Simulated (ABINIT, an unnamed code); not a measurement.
# Selenium (P3_121, 3 atoms a cell): changed settings of a GW run in ABINIT

What do changed inputs do to GW on Selenium (P3_121, 3 atoms a cell)?

Program: ABINIT 10.8.3. Level of theory: PBE and many-body steps on it, plane waves. Results are calculated unless marked as measured.

**1. Starting point**

Symmetry: P3_121, No. 152, trigonal system. Conventional cell: a = 4.366 Å, b = 4.366 Å, c = 4.954 Å, α = 90.00°, β = 90.00°, γ = 120.00°. Se has 2 Se at 2.37 Å nearest.

The cell and positions come from the Crystallography Open Database and are kept as given unless a step says otherwise.

**2. Screening, 3×3×4 mesh, 189 bands, screening to 141.5 eV**

This step: ABINIT 10.8.3; RPA screening on PBE, plane waves, norm-conserving pseudopotentials.

The RPA dielectric matrix is built and inverted for each q.

File run.abi:

```
acell 3*1.0 Angstrom
rprim 
  4.366199999998 0.000000000000 0.000000000000
  -2.183099999999 3.781240118002 0.000000000000
  0.000000000000 0.000000000000 4.953600000000
ntypat 1
znucl 34
natom 3
typat 1 1 1
xred 
  0.225400000000 0.000000000000 0.333333333333
  0.000000000000 0.225400000000 0.666666666667
  0.774600000000 0.774600000000 -0.000000000000
pp_dirpath "pseudos"
pseudos "Se.upf"
ecut 48
ngkpt 3 3 4
nshiftk 1
shiftk 0 0 0
kptopt 1
chksymbreak 0
istwfk *1
occopt 1
irdwfk 1
optdriver 3
nband 189
ecuteps 5.2
inclvkb 2
awtr 1
symchi 1
indata_prefix "in"
outdata_prefix "out"
tmpdata_prefix "tmp"
```

The run is started by

```console
$ OMP_NUM_THREADS=1 mpirun -n 16 abinit run.abi > log
```

Output:

```text
.Version 10.8.3 of ABINIT. v10.8.2 released Aug 2026.

 Symmetries : space group P3_1 2 1 (#152); Bravais hP (primitive hexag.)
[... echo of the input left out ...]
== DATASET  1 ==================================================================
-   mpi_nproc: 16, omp_nthreads: 1 (-1 if OMP is not activated)

--- !DatasetInfo
iteration_state: {dtset: 1, }
dimensions: {natom: 3, nkpt: 10, mband: 189, nsppol: 1, nspinor: 1, nspden: 1, mpw: 8799, }
cutoff_energies: {ecut:  48.0, pawecutdg:  -1.0, }
electrons: {nelect:   7.20000000E+01, charge:   0.00000000E+00, occopt:   1.00000000E+00, tsmear:   1.00000000E-02, }

 SCREENING: Calculation of the susceptibility and dielectric matrices

 Based on a program developped by R.W. Godby, V. Olevano, G. Onida, and L. Reining.
 Incorporated in ABINIT by V. Olevano, G.-M. Rignanese, and M. Torrent.
.Using double precision arithmetic ; gwpc =  8

[... cell and pseudopotentials left out ...]
--------------------------------------------------------------------------------

 ==== K-mesh for the wavefunctions ====
 Number of points in the irreducible wedge :    10
[... list of points left out ...]
 Together with  6 symmetry operations and time-reversal symmetry
 yields    36 points in the full Brillouin Zone.

 ==== Q-mesh for the screening function ====
 Number of points in the irreducible wedge :    10
[... list of points left out ...]
 Together with  6 symmetry operations and time-reversal symmetry
 yields    36 points in the full Brillouin Zone.

 setmesh: FFT mesh size selected  =    32x   32x   45
          total number of points  =        46080

 vcoul_init : cutoff-mode = AUXILIARY_FUNCTION
 q-points for optical limit:   1
     1)      0.000010    0.000020    0.000030

- screening: taking advantage of time-reversal symmetry
- Maximum band index for partially occupied states nbvw = 36
- Remaining bands to be divided among processors   nbcw = 153
- Number of bands treated by each node ~9

 Number of electrons calculated from density =   72.0000; Expected =   72.0000
 average of density, n =  0.130460
 r_s =    1.2231
 omega_plasma =   34.8413 [eV]

 calculating chi0 at frequencies [eV] :
  1    0.000000E+00    0.000000E+00
  2    0.000000E+00    3.484128E+01

--------------------------------------------------------------------------------
  q-point number  1        q = ( 0.000000, 0.000000, 0.000000) [r.l.u.]
--------------------------------------------------------------------------------
[... chi0 elements left out ...]
 For q-point:  0.000010 0.000020 0.000030
  dielectric constant =  12.3956
  dielectric constant without local fields =  14.3002

  Average fulfillment of the sum rule on Im[epsilon] for q-point    1 :     36.27  [%]
[... wings left out ...]
  q-point number  2        q = ( 0.333333, 0.000000, 0.000000) [r.l.u.]
--------------------------------------------------------------------------------
[... chi0 elements left out ...]
  Average fulfillment of the sum rule on Im[epsilon] for q-point    2 :     38.88  [%]

 [... 8 further q-points ...]
```

Wall time 1.7 min (16 MPI ranks of Arm Neoverse V1, shared host); peak memory 7.7 GiB; 28 min of CPU time.

Numbers from this step:

| Property | Result |
| --- | --- |
| ε∞ with local fields, on this mesh, along the program's q direction | 12.40 |
| the same without local fields | 14.30 |
| plasma frequency | 34.84 eV |
| plane waves in the screening matrix | 315 |

Local fields lower ε∞ by 13 %. On a Γ-centred mesh this coarse the value itself is usually too large, while a short band sum pulls it down.

**3. Base**

The self-energy is evaluated for the states that the input lists, and the levels follow from it, in one-shot runs by the linearised quasiparticle equation.

This step: G0W0 on PBE, plane waves, norm-conserving pseudopotentials.

Edit run.abi of step 2 so:

```diff
@@ -24,8 +24,17 @@
 irdwfk 1
-optdriver 3
+optdriver 4
 nband 189
+gwcalctyp 0
+ecutsigx 48
+symsigma 1
+nkptgw 2
+kptgw 
+  0.3333333333 0.3333333333 0.5000000000
+  0.0000000000 0.0000000000 0.0000000000
+bdgw 
+  35 39
+  34 38
 ecuteps 5.2
-inclvkb 2
-awtr 1
-symchi 1
+irdscr 1
+ppmodel 1
 indata_prefix "in"
```

Output:

```text
.Version 10.8.3 of ABINIT. v10.8.2 released Aug 2026.

 Symmetries : space group P3_1 2 1 (#152); Bravais hP (primitive hexag.)
[... echo of the input left out ...]
== DATASET  1 ==================================================================
-   mpi_nproc: 16, omp_nthreads: 1 (-1 if OMP is not activated)

--- !DatasetInfo
iteration_state: {dtset: 1, }
dimensions: {natom: 3, nkpt: 10, mband: 189, nsppol: 1, nspinor: 1, nspden: 1, mpw: 8799, }
cutoff_energies: {ecut:  48.0, pawecutdg:  -1.0, }
electrons: {nelect:   7.20000000E+01, charge:   0.00000000E+00, occopt:   1.00000000E+00, tsmear:   1.00000000E-02, }

 SIGMA: Calculation of the GW corrections

 Based on a program developped by R.W. Godby, V. Olevano, G. Onida, and L. Reining.
 Incorporated in ABINIT by V. Olevano, G.-M. Rignanese, and M. Torrent.
.Using double precision arithmetic ; gwpc =  8

[... cell and pseudopotentials left out ...]
--------------------------------------------------------------------------------

 ==== K-mesh for the wavefunctions ====
 Number of points in the irreducible wedge :    10
[... list of points left out ...]
 Together with  6 symmetry operations and time-reversal symmetry
 yields    36 points in the full Brillouin Zone.

 ==== Q-mesh for screening function ====
 Number of points in the irreducible wedge :    10
[... list of points left out ...]
 Together with  6 symmetry operations and time-reversal symmetry
 yields    36 points in the full Brillouin Zone.

 vcoul_init : cutoff-mode = AUXILIARY_FUNCTION
 q-points for optical limit:   1
     1)      0.000010    0.000020    0.000030
 setmesh: FFT mesh size selected  =    45x   45x   60
          total number of points  =       121500

 Number of electrons calculated from density =   72.0000; Expected =   72.0000
 average of density, n =  0.130460
 r_s =    1.2231
 omega_plasma =   34.8413 [eV]

 === KS Band Gaps ===
  >>>> For spin  1
   Minimum direct gap =   1.2613 [eV], located at k-point      :   0.3333  0.3333  0.5000
   Fundamental gap    =   1.2613 [eV], Top of valence bands at :   0.3333  0.3333  0.5000
                                       Bottom of conduction at :   0.3333  0.3333  0.5000
 SIGMA fundamental parameters:
 PLASMON POLE MODEL  1
 number of plane-waves for SigmaX                 8795
 number of plane-waves for SigmaC and W            315
 number of plane-waves for wavefunctions          8795
 number of bands                                   189
 number of independent spin polarizations            1
 number of spinorial components                      1
 number of k-points in IBZ                          10
 number of q-points in IBZ                          10
 number of symmetry operations                       6
 number of k-points in BZ                           36
 number of q-points in BZ                           36
 number of frequencies for dSigma/dE                 9
 frequency step for dSigma/dE [eV]                0.25
 number of omega for Sigma on real axis              0
 max omega for Sigma on real axis  [eV]           0.00
 zcut for avoiding poles [eV]                     0.10

 EPSILON^-1 parameters (SCR file):
 dimension of the eps^-1 matrix on file            315
 dimension of the eps^-1 matrix used               315
 number of plane-waves for wavefunctions          8795
 number of bands                                   189
 number of q-points in IBZ                          10
 number of frequencies                               2
 number of real frequencies                          1
 number of imag frequencies                          1

 matrix elements of self-energy operator (all in [eV])

 Perturbative Calculation

--- !SelfEnergy_ee
iteration_state: {dtset: 1, }
kpoint     : [   0.333,    0.333,    0.500, ]
spin       : 1
KS_gap     :    1.261
QP_gap     :    1.933
Delta_QP_KS:    0.672
data: !SigmaeeData |
     Band     E0 <VxcDFT>   SigX SigC(E0)      Z dSigC/dE  Sig(E)    E-E0       E
       35   4.066 -14.645 -16.399   1.367   0.785  -0.274 -14.949  -0.304   3.762
       36   4.066 -14.645 -16.399   1.367   0.785  -0.274 -14.949  -0.304   3.762
       37   5.327 -14.118 -10.310  -3.343   0.792  -0.263 -13.750   0.368   5.695
       38   7.003 -14.216  -9.793  -3.789   0.786  -0.272 -13.718   0.498   7.501
       39   7.003 -14.216  -9.793  -3.789   0.786  -0.272 -13.718   0.498   7.501

--- !SelfEnergy_ee
iteration_state: {dtset: 1, }
kpoint     : [   0.000,    0.000,    0.000, ]
spin       : 1
KS_gap     :    2.305
QP_gap     :    3.144
Delta_QP_KS:    0.839
data: !SigmaeeData |
     Band     E0 <VxcDFT>   SigX SigC(E0)      Z dSigC/dE  Sig(E)    E-E0       E
       34   2.240 -13.218 -16.259   2.408   0.771  -0.297 -13.706  -0.488   1.752
       35   2.240 -13.218 -16.259   2.408   0.771  -0.297 -13.706  -0.488   1.752
       36   3.873 -14.174 -16.657   1.975   0.779  -0.283 -14.570  -0.396   3.477
       37   6.177 -14.128  -9.811  -3.753   0.786  -0.272 -13.684   0.444   6.621
       38   6.177 -14.128  -9.811  -3.753   0.786  -0.272 -13.684   0.444   6.621

== END DATASET(S) ==============================================================
================================================================================

 -outvars: echo values of variables after computation  --------
           etotal      0.0000000000E+00
            nband         189
             nkpt          10
          spgroup         152
 [... the other variables as echoed above ...]

 Calculation completed.
```

Elapsed: 10 s, on 16 MPI ranks; peak memory 4 GiB.

This step gave:

```yaml
g0w0_gap_on_the_points_computed: 1.933 eV
starting_gap_on_the_mesh: 1.261 eV
k_of_the_valence_top: 0.3333, 0.3333, 0.5
k_of_the_conduction_bottom: 0.3333, 0.3333, 0.5
z_at_the_valence_top: 0.785
z_at_the_conduction_bottom: 0.792
least_direct_g0w0_gap_on_the_computed_points: 1.933 eV
```

The gap on the mesh goes from 1.26 eV to 1.93 eV, a correction of +0.67 eV.

(Part 1 of 2 ends here.)

[Paths, hosts, dates, memory and timing lines, banners, echoed tables and standing remarks are left out of the program output.]

[Logs are printed without paths, hosts, clocks, repeated set-up lines and the standing remarks that a program may print on its own settings, such as how far it seeks lower states.]

[Runs of the session that timed out or met a known fault of the program may be left out.]

[Hosts, paths, dates, database ids (printed as entryN), source tags and the programs' standing remarks are cut or masked in the printed files.]

[G0W0 gaps are taken among the corrected bands and points alone; a level outside them can change the order at an edge.]

[Where the unnamed code stands beside ABINIT at settings called matched, ABINIT's density can come from a denser mesh and the files from another edition; pairs whose starting gaps differed by over 0.03 eV were left out, so agreement reads better than it is.]
